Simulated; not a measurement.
# Optical response of InAgTe2

What colour and refractive index does InAgTe2 have at this level of theory?

Main program and level: unnamed code; DFT, PBE, plane-wave PAW, default files, scalar-relativistic, independent-particle optical response without local fields.

This is a report of a sequence of runs, with most program output left out.

In doubt: the program warns that the response may not be converged on this k-mesh (step 4), which bears on dielectric and field responses.

## Step 1: Starting point

It takes space group I-42d (No. 122, tetragonal). The conventional cell has a = 6.467 Å, b = 6.467 Å, c = 12.633 Å, α = 90.00°, β = 90.00°, γ = 90.00°. Nearest to Te lie 2 In at 2.74 Å and 2 Ag at 2.82 Å. Nearest to In lie 4 Te at 2.74 Å. Ag has 4 Te at 2.82 Å nearest. Farther neighbours and most contacts between anions are not listed.

## Step 2: Ground state and bands

First the ground state: is it a metal or has it a gap?

This step: DFT, PBE, plane-wave PAW, default files, scalar-relativistic, ground state.

input.yaml reads:

```yaml
crystal:
  lattice:
    - [-3.2336, 3.2336, 6.31655]
    - [3.2336, -3.2336, 6.31655]
    - [3.2336, 3.2336, -6.31655]
  atoms:
    - { symbol: Te, position: [0.1368, 0.625, 0.0118] }
    - { symbol: Te, position: [0.875, 0.8632, 0.4882] }
    - { symbol: Te, position: [0.6132, 0.125, 0.9882] }
    - { symbol: Te, position: [0.375, 0.3868, 0.5118] }
    - { symbol: In, position: [0.25, 0.75, 0.5] }
    - { symbol: In, position: [0.5, 0.5, 0.0] }
    - { symbol: Ag, position: [0.75, 0.25, 0.5] }
    - { symbol: Ag, position: [0.0, 0.0, 0.0] }
kpoints:
  mp_grid: { grid: [5, 5, 5] }
  band_path:
    path:
      - [[0.0, 0.0, 0.0], [0.0, 0.0, 0.5], [-0.13103361, 0.13103361, 0.5], [-0.31551681, 0.31551681, 0.31551681], [0.0, 0.0, 0.0], [0.5, 0.5, -0.5], [0.31551681, 0.68448319, -0.31551681], [0.0, 0.5, 0.0], [0.25, 0.25, 0.25], [0.5, 0.5, -0.13103361], [0.5, 0.5, -0.5]]
      - [[0.0, 0.0, 0.5], [0.25, 0.25, 0.25]]
    npoints: 5
scf:
  occupations: { method: fermi_dirac, width: 0.05 }
  n_extra_bands: 12
hamiltonian:
  xc: pbe
  pseudopotentials: { kind: paw }
output:
  forces: true
  stress: true
  populations: true
  write_bands: true
  write_density: true
  write_potential: true
  elf: true
  volumetric_format: npy
```

Started as:

```console
> dft run input.yaml --threads 4 --pin off --max-ram 8192MiB --backend cpu --events-out ev --progress --plain --runs-dir out
```

Wall time 32 s (4 threads of Arm Neoverse V2, shared host); peak memory 1.2 GiB.

Numbers from this step:

| Item | Value |
| --- | --- |
| free energy | -54298.6021 eV |
| Fermi energy | 7.879 eV |
| gap by band count | 0.4194 eV |
| electrons | 128 |
| symmetry operations | 8 |
| pressure | 3.266 GPa |
| volume | 264.2 Å³ |
| gap on the path | 0.4194 eV |
| least direct gap on the path | 0.4194 eV |

There is a gap, 0.42 eV on the path, so no carriers' term is needed. The cell is left with a pressure of 3.3 GPa and forces up to 0.90 eV/Å, as it stands unrelaxed at this level.

Electronic bands along the path, in eV, zero at the Fermi level; v1 is the highest filled band, c1 the lowest empty one:

| point | v4 | v3 | v2 | v1 | c1 | c2 | c3 | c4 |
| --- | --- | --- | --- | --- | --- | --- | --- | --- |
| Γ | -2.03 | -0.32 | -0.32 | -0.22 | 0.20 | 1.96 | 2.09 | 3.39 |
| 0.40 of the way | -1.79 | -1.56 | -0.74 | -0.43 | 1.28 | 2.10 | 2.84 | 3.07 |
| X | -1.08 | -1.08 | -0.74 | -0.74 | 1.06 | 1.06 | 2.74 | 2.74 |
| 0.60 of the way | -1.09 | -1.09 | -0.83 | -0.83 | 1.15 | 1.15 | 2.91 | 2.91 |
| Y | -1.12 | -1.12 | -0.94 | -0.94 | 1.30 | 1.30 | 3.11 | 3.11 |
| 0.40 of the way | -1.49 | -1.38 | -1.01 | -0.86 | 1.59 | 1.67 | 2.80 | 3.09 |
| S | -1.85 | -1.65 | -0.99 | -0.76 | 1.71 | 2.07 | 2.34 | 2.98 |
| 0.40 of the way | -1.76 | -1.30 | -1.12 | -0.72 | 1.68 | 2.38 | 2.66 | 3.27 |
| Γ | -2.03 | -0.32 | -0.32 | -0.22 | 0.20 | 1.96 | 2.09 | 3.39 |
| 0.40 of the way | -1.87 | -1.12 | -0.59 | -0.59 | 1.18 | 1.97 | 2.25 | 2.89 |
| Z | -1.51 | -1.51 | -1.15 | -1.15 | 1.71 | 1.71 | 2.01 | 2.01 |
| 0.40 of the way | -1.65 | -1.31 | -1.29 | -1.04 | 1.68 | 1.84 | 2.10 | 2.26 |
| S1 | -1.85 | -1.65 | -0.99 | -0.76 | 1.71 | 2.07 | 2.34 | 2.98 |
| 0.40 of the way | -1.83 | -1.60 | -1.13 | -0.68 | 1.72 | 2.14 | 2.51 | 3.12 |
| N | -1.90 | -1.47 | -1.32 | -0.79 | 1.80 | 2.24 | 2.89 | 3.46 |
| 0.60 of the way | -1.39 | -1.25 | -0.98 | -0.97 | 1.43 | 1.80 | 2.58 | 2.96 |
| P | -1.07 | -1.07 | -0.94 | -0.94 | 1.46 | 1.46 | 2.44 | 2.44 |
| 0.40 of the way | -1.14 | -1.08 | -0.89 | -0.88 | 1.21 | 1.45 | 2.62 | 2.65 |
| Y1 | -1.12 | -1.12 | -0.94 | -0.94 | 1.30 | 1.30 | 3.11 | 3.11 |
| 0.60 of the way | -1.40 | -1.40 | -1.17 | -1.17 | 1.78 | 1.78 | 2.32 | 2.32 |
| Z | -1.51 | -1.51 | -1.15 | -1.15 | 1.71 | 1.71 | 2.01 | 2.01 |
| jump to X | -1.08 | -1.08 | -0.74 | -0.74 | 1.06 | 1.06 | 2.74 | 2.74 |
| 0.60 of the way | -1.07 | -1.07 | -0.88 | -0.88 | 1.31 | 1.31 | 2.56 | 2.56 |
| P | -1.07 | -1.07 | -0.94 | -0.94 | 1.46 | 1.46 | 2.44 | 2.44 |

Valence density in the ac plane of the conventional cell at fractional y = 0.000, with atoms of In and Ag within 0.2 Å of it. It is the smooth field of the valence electrons, not physical close to the nuclei.

Values in e/Å³, 13 rows by 16 columns, each cell a mean:
```
 7  3  1  0  0  0  0  0  0  0  0  0  0  0  2  6
 0  0  0  0  0  0  0  0  0  0  0  0  0  0  0  0
 0  0  0  0  0  0  1  5  6  3  0  0  0  0  0  0
 0  0  0  0  0  0  3 10 12  5  1  0  0  0  0  0
 0  0  0  0  0  0  0  0  0  0  0  0  0  0  0  0
 2  1  0  0  0  0  0  0  0  0  0  0  0  0  0  1
 9  4  1  0  0  0  0  0  0  0  0  0  0  0  2  7
 1  0  0  0  0  0  0  0  0  0  0  0  0  0  0  1
 0  0  0  0  0  0  0  0  1  0  0  0  0  0  0  0
 0  0  0  0  0  0  2  7  8  4  1  0  0  0  0  0
 0  0  0  0  0  0  1  2  2  1  0  0  0  0  0  0
 0  0  0  0  0  0  0  0  0  0  0  0  0  0  0  0
11  5  1  0  0  0  0  0  0  0  0  0  0  0  2  9
```

Electrostatic potential energy in the ac plane of the conventional cell at fractional y = 0.000, with atoms of In and Ag within 0.2 Å of it. With pseudopotentials it is smooth inside the atoms' cores, unlike the true potential.

Ten even steps from '_' (-34 eV) to '@' (12 eV), each cell a mean:
```
__::++%%@@@@@@@@@@@@@@@@@@@@@@##--..
++**%%@@@@@@@@@@@@@@@@@@@@@@@@@@##**
@@@@@@@@@@@@@@@@@@@@@@@@@@@@@@@@@@@@
@@@@@@@@@@@@@@@@%%%%@@@@@@@@@@@@@@@@
@@@@@@@@@@@@%%**==--++##@@@@@@@@@@@@
@@@@@@@@@@@@##--____..++%%@@@@@@@@@@
@@@@@@@@@@@@##--..__::++%%@@@@@@@@@@
@@@@@@@@@@@@@@##**++**%%@@@@@@@@@@@@
@@@@@@@@@@@@@@@@@@@@@@@@@@@@@@@@@@@@
%%%%@@@@@@@@@@@@@@@@@@@@@@@@@@@@%%%%
::--**%%@@@@@@@@@@@@@@@@@@@@@@##++::
____--##@@@@@@@@@@@@@@@@@@@@%%**..__
____==%%@@@@@@@@@@@@@@@@@@@@%%**::__
==++##%%@@@@@@@@@@@@@@@@@@@@@@%%**==
%%@@@@@@@@@@@@@@@@@@@@@@@@@@@@@@@@%%
@@@@@@@@@@@@@@%%%%%%%%@@@@@@@@@@@@@@
@@@@@@@@@@@@%%++::::--**%%@@@@@@@@@@
@@@@@@@@@@%%**..______--##@@@@@@@@@@
@@@@@@@@@@%%**::______==%%@@@@@@@@@@
@@@@@@@@@@@@%%**====++##%%@@@@@@@@@@
@@@@@@@@@@@@@@@@%%%%@@@@@@@@@@@@@@@@
%%@@@@@@@@@@@@@@@@@@@@@@@@@@@@@@@@%%
--++##@@@@@@@@@@@@@@@@@@@@@@@@%%**==
__..++%%@@@@@@@@@@@@@@@@@@@@@@##--__
```

## Step 3: Spectrum

The spectrum is a sum over vertical transitions between filled and empty bands at the fixed density, so many empty bands are needed.

This step: DFT, PBE, plane-wave PAW, default files, scalar-relativistic, independent-particle optical response without local fields.

input.yaml, the sections that differ from step 2:

```yaml
kpoints:
  mp_grid: { grid: [5, 5, 5] }
scf:
  occupations: { method: fixed }
output:
  optics:
    e_range: [0, 14]
    de: 0.05
    sigma: 0.1
    nscf_kmesh: { grid: [6, 6, 6] }
    bands: { spectra_wanted_up_to: 14 }
# crystal, hamiltonian: as in step 2
```

Wall time 6.6 min (4 threads); peak memory 3.1 GiB; 23 min of CPU time.

Numbers from this step:

```
electronic dielectric constant ε∞, mean over x, y and z (by symmetry where fewer were run)                                                          : 11.15
absorption onset, first axis (α over 10⁴ cm⁻¹, or the direct gap if that lies higher)                                                               : 0.6242 eV
main peak of Im epsilon, first axis                                                                                                                 : 4.196 eV
photocurrent from vertical transitions in a film 500 nm thick on a perfect mirror (two passes), AM1.5G, no front reflection, all carriers collected : 61.59 mA/cm²
least direct gap on the mesh                                                                                                                        : 0.4194 eV
bands summed                                                                                                                                        : 144
spectra valid up to                                                                                                                                 : 21.64 eV
program's estimate of the k-sum error in Im epsilon                                                                                                 : 0.06 %
electrons in the f-sum                                                                                                                              : 58.40
```

The Im ε has structure finer than the step of the table below, so its rows give means over 0.5 eV, whole bins alone (the curve runs from 0 to 14 eV). Peaks (eV: height): E ∥ x or y 2.05: 10.1, 4.20: 14.8; E ∥ z 2.00: 10.6, 3.55: 14.5, 5.40: 11.6.

The Im ε by photon energy; means over each step:

```csv
photon energy (eV),E ∥ x or y,E ∥ z
0.5,0.560,0.973
1.0,2.02,2.16
1.5,3.50,3.55
2.0,8.70,8.88
2.5,6.88,5.67
3.0,6.51,7.22
3.5,8.15,12.2
4.0,11.7,10.0
4.5,12.6,8.49
5.0,9.92,8.29
5.5,8.03,10.1
6.0,6.69,7.33
6.5,5.51,5.34
7.0,4.59,4.13
7.5,3.22,3.30
8.0,2.67,2.72
8.5,2.23,2.45
9.0,1.90,2.19
9.5,1.39,1.41
10.0,1.10,1.13
10.5,0.905,0.921
11.0,0.781,0.792
11.5,0.725,0.724
12.0,0.684,0.672
12.5,0.681,0.684
13.0,0.671,0.720
13.5,0.609,0.626
```

Table of Re ε by photon energy:

```
photon energy (eV)  E ∥ x or y    E ∥ z
               0.0        11.1     11.3
               0.5        12.1     12.3
               1.0        12.0     11.8
               1.5        13.0     12.9
               2.0        12.0     10.5
               2.5        6.96     7.53
               3.0        7.05     9.60
               3.5        8.11     8.64
               4.0        9.04     2.97
               4.5        1.96     2.53
               5.0      -0.793     3.20
               5.5       -1.60    -1.67
               6.0       -1.66    -2.19
               6.5       -2.40    -2.87
               7.0       -2.53    -2.20
               7.5       -2.24    -2.02
               8.0       -1.94    -1.63
               8.5       -1.59    -1.40
               9.0       -1.58    -1.58
               9.5       -1.29    -1.38
              10.0      -0.956    -1.01
              10.5      -0.690   -0.720
              11.0      -0.454   -0.459
              11.5      -0.230   -0.267
              12.0     -0.0752  -0.0576
              12.5      0.0521   0.0585
              13.0      0.0932    0.138
              13.5       0.160    0.126
              14.0       0.227    0.211
```

The refractive index n and extinction k by photon energy:

```
photon energy (eV)  n, E ∥ x or y  k, E ∥ x or y  n, E ∥ z  k, E ∥ z
                 0           3.33              0      3.36         0
                 1           3.47          0.291      3.45     0.311
                 2           3.71           1.32      3.56      1.49
                 3           2.90           1.16      3.28      1.08
                 4           3.45           1.70      2.59      1.93
                 5           2.10           2.28      2.41      1.62
                 6           1.61           2.06      1.65      2.22
                 7           1.20           2.00      1.11      1.85
                 8          0.826           1.62     0.863      1.54
                 9          0.679           1.43     0.769      1.47
                10          0.499           1.10     0.504      1.12
                11          0.470          0.821     0.478     0.829
                12          0.553          0.617     0.556     0.606
                13          0.624          0.544     0.667     0.555
                14          0.658          0.454     0.645     0.453
```

The reflectivity at normal incidence has structure finer than the step of the table below, so its rows give means over 0.5 eV, whole bins alone (the curve runs from 0 to 14 eV). Peaks (eV: height): E ∥ x or y 2.00: 38.0, 7.20: 48.4; E ∥ z 1.95: 38.7, 3.60: 43.3, 6.30: 47.4, 9.35: 48.3.

Table of reflectivity at normal incidence by photon energy; means over each step:

| photon energy (eV) | E ∥ x or y (%) | E ∥ z (%) |
| --- | --- | --- |
| 0.5 | 30.3 | 30.7 |
| 1.0 | 30.9 | 30.7 |
| 1.5 | 33.2 | 33.1 |
| 2.0 | 36.8 | 36.5 |
| 2.5 | 30.7 | 29.0 |
| 3.0 | 30.2 | 33.0 |
| 3.5 | 33.5 | 40.5 |
| 4.0 | 39.2 | 37.9 |
| 4.5 | 43.5 | 35.3 |
| 5.0 | 43.8 | 33.9 |
| 5.5 | 43.0 | 44.4 |
| 6.0 | 42.3 | 44.6 |
| 6.5 | 43.9 | 46.6 |
| 7.0 | 45.7 | 44.0 |
| 7.5 | 46.1 | 43.2 |
| 8.0 | 44.1 | 41.2 |
| 8.5 | 42.4 | 38.9 |
| 9.0 | 43.6 | 42.5 |
| 9.5 | 45.1 | 46.7 |
| 10.0 | 42.4 | 42.7 |
| 10.5 | 38.6 | 39.1 |
| 11.0 | 33.4 | 33.3 |
| 11.5 | 26.3 | 27.3 |
| 12.0 | 21.1 | 20.6 |
| 12.5 | 16.6 | 15.9 |
| 13.0 | 14.8 | 14.1 |
| 13.5 | 12.9 | 13.9 |

Values under 1 per cm are given as 1. The absorption coefficient by photon energy:

| photon energy (eV) | E ∥ x or y (1/cm) | E ∥ z (1/cm) |
| --- | --- | --- |
| 0.000 | 1 | 1 |
| 0.500 | 2569 | 7865 |
| 1.000 | 29519 | 31543 |
| 1.500 | 68768 | 70253 |
| 2.000 | 2.7e5 | 3.0e5 |
| 2.500 | 2.8e5 | 2.0e5 |
| 3.000 | 3.5e5 | 3.3e5 |
| 3.500 | 5.0e5 | 7.0e5 |
| 4.000 | 6.9e5 | 7.8e5 |
| 4.500 | 1.1e6 | 8.2e5 |
| 5.000 | 1.2e6 | 8.2e5 |
| 5.500 | 1.3e6 | 1.4e6 |
| 6.000 | 1.3e6 | 1.3e6 |
| 6.500 | 1.3e6 | 1.4e6 |
| 7.000 | 1.4e6 | 1.3e6 |
| 7.500 | 1.3e6 | 1.3e6 |
| 8.000 | 1.3e6 | 1.2e6 |
| 8.500 | 1.3e6 | 1.3e6 |
| 9.000 | 1.3e6 | 1.3e6 |
| 9.500 | 1.2e6 | 1.2e6 |
| 10.000 | 1.1e6 | 1.1e6 |
| 10.500 | 1.0e6 | 1.0e6 |
| 11.000 | 9.2e5 | 9.2e5 |
| 11.500 | 8.2e5 | 8.4e5 |
| 12.000 | 7.5e5 | 7.4e5 |
| 12.500 | 7.1e5 | 7.1e5 |
| 13.000 | 7.2e5 | 7.3e5 |
| 13.500 | 6.6e5 | 6.8e5 |
| 14.000 | 6.4e5 | 6.4e5 |

At chosen wavelengths:

| wavelength (nm) | n xy | k xy | R (%) xy | 1/α xy | n z | k z | R (%) z | 1/α z |
| --- | --- | --- | --- | --- | --- | --- | --- | --- |
| 1550 | 3.47 | 0.240 | 30.8 | 514 nm | 3.44 | 0.277 | 30.5 | 445 nm |
| 1064 | 3.50 | 0.328 | 31.2 | 258 nm | 3.48 | 0.342 | 31.0 | 247 nm |
| 800 | 3.67 | 0.484 | 33.4 | 132 nm | 3.66 | 0.492 | 33.3 | 129 nm |
| 532 | 2.99 | 1.347 | 32.5 | 31 nm | 2.84 | 1.186 | 29.7 | 36 nm |
| 450 | 3.10 | 1.123 | 31.4 | 32 nm | 3.26 | 0.979 | 31.8 | 37 nm |
| 405 | 2.87 | 1.062 | 28.7 | 30 nm | 3.31 | 1.110 | 33.1 | 29 nm |
| 248 | 2.10 | 2.281 | 43.3 | 8.7 nm | 2.41 | 1.616 | 32.3 | 12 nm |

Rows near the edge hang on the gap, which this functional as a rule makes too small, and phonon-assisted absorption is left out.

In reflection the computed colour is faintly red: x = 0.333, y = 0.335, luminous reflectivity 34 %.

The f-sum over the summed bands holds 58.4 of the cell's 128 electrons outside the frozen cores, 76 of which lie in bands more than 12 eV below the Fermi level, whose transitions come at higher energies. Up to 14 eV the strength has a mean oscillator energy of 4.3 eV, close to the main peak.

## Step 4: Static response with local fields

Perturbation theory gives the static response with local fields and the functional's kernel, and it needs no empty bands.

This step: DFT, PBE, plane-wave PAW, default files, scalar-relativistic, static field response by perturbation theory with local fields.

input.yaml, as its differences from that of step 3:

```diff
@@ -21,8 +21,2 @@
   pseudopotentials: { kind: paw }
-output:
-  optics:
-    e_range: [0, 14]
-    de: 0.05
-    sigma: 0.1
-    nscf_kmesh: { grid: [6, 6, 6] }
-    bands: { spectra_wanted_up_to: 14 }
+dielectric: {}
```

Run time: 5.5 min. Hardware: 4 threads; peak memory 5 GiB.

Read-outs, printed or worked out from the files:

```
electronic dielectric constant ε∞, mean over x, y and z (by symmetry where fewer were run) : 10.37
```

ε∞ with local fields:

```
10.43  0.00  0.00
 0.00 10.43  0.00
 0.00  0.00 10.25
```

Diagonal elements. Born, by row:

```csv
atom,Z*xx (e),Z*yy (e),Z*zz (e)
Te1,-2.138,-1.737,-2.003
Te2,-1.737,-2.138,-2.003
Te3,-2.138,-1.737,-2.003
Te4,-1.737,-2.138,-2.003
In5,2.568,2.568,2.85
In6,2.568,2.568,2.85
Ag7,1.306,1.306,1.155
Ag8,1.306,1.306,1.155
```

Mean Born charges are Te -1.96, In +2.66 and Ag +1.26, against formal valences of -2, +3 and +1. That of Ag exceeds its valence by 26 %, the mark of charge moving along hybridised bonds as the atoms shift.

## Step 5: Summary of results

```json
{
  "gap on the path": "0.419 eV",
  "least direct gap on the path": "0.419 eV",
  "electronic dielectric constant ε∞, mean over x, y and z (by symmetry where fewer were run) (independent particles)": "11.1",
  "absorption onset, first axis (α over 10⁴ cm⁻¹, or the direct gap if that lies higher)": "0.624 eV",
  "main peak of Im epsilon, first axis": "4.20 eV",
  "photocurrent from vertical transitions in a film 500 nm thick on a perfect mirror (two passes), AM1.5G, no front reflection, all carriers collected": "61.6 mA/cm²",
  "electronic dielectric constant ε∞, mean over x, y and z (by symmetry where fewer were run) (static response with local fields)": "10.4"
}
```

What this shows: At this level (PBE, independent particles) InAgTe2 has a mean ε∞ = 11.1 (10.4 with local fields) and n = 3.47 at 1550 nm (E ∥ x); absorption sets in near 0.6 eV, and Im ε peaks at 4.2 eV (E ∥ x). The gap on the path is direct, 0.42 eV. The absorption coefficient passes 10⁴ cm⁻¹ at 0.62 eV, in the infrared, so it absorbs across the visible. Distinct maxima of Im ε, read by a parabola through the highest points, lie at 2.07 eV (10), 2.87 eV (7.2), 3.49 eV (8.9) and 4.20 eV (15) for E ∥ x or y. The static values by axis are 11.06 (xy), 11.32 (z). The f-sum over the summed bands holds 58.4 of the cell's 128 electrons outside the frozen cores, 76 of which lie in bands more than 12 eV below the Fermi level, whose transitions come at higher energies. Up to 14 eV the strength has a mean oscillator energy of 4.3 eV, close to the main peak. In reflection the computed colour is faintly red: x = 0.333, y = 0.335, luminous reflectivity 34 %. With local fields and the functional's kernel the static response is 10.4 against 11.1 for independent particles (-7 %). In the base spectrum excitons and phonon-assisted transitions are missing, and so are local fields; PBE gaps are as a rule too small, which pulls the onset down and ε∞ up. In the base run ε includes the program's bounded estimate of what the bands above those summed add. Spin-orbit coupling is left out although heavy atoms are present.

[Logs are printed without paths, hosts, clocks, repeated set-up lines and the standing remarks that a program may print on its own settings, such as how far it seeks lower states.]

[Hosts, paths, dates, database ids (printed as entryN), source tags and the programs' standing remarks are cut or masked in the printed files.]
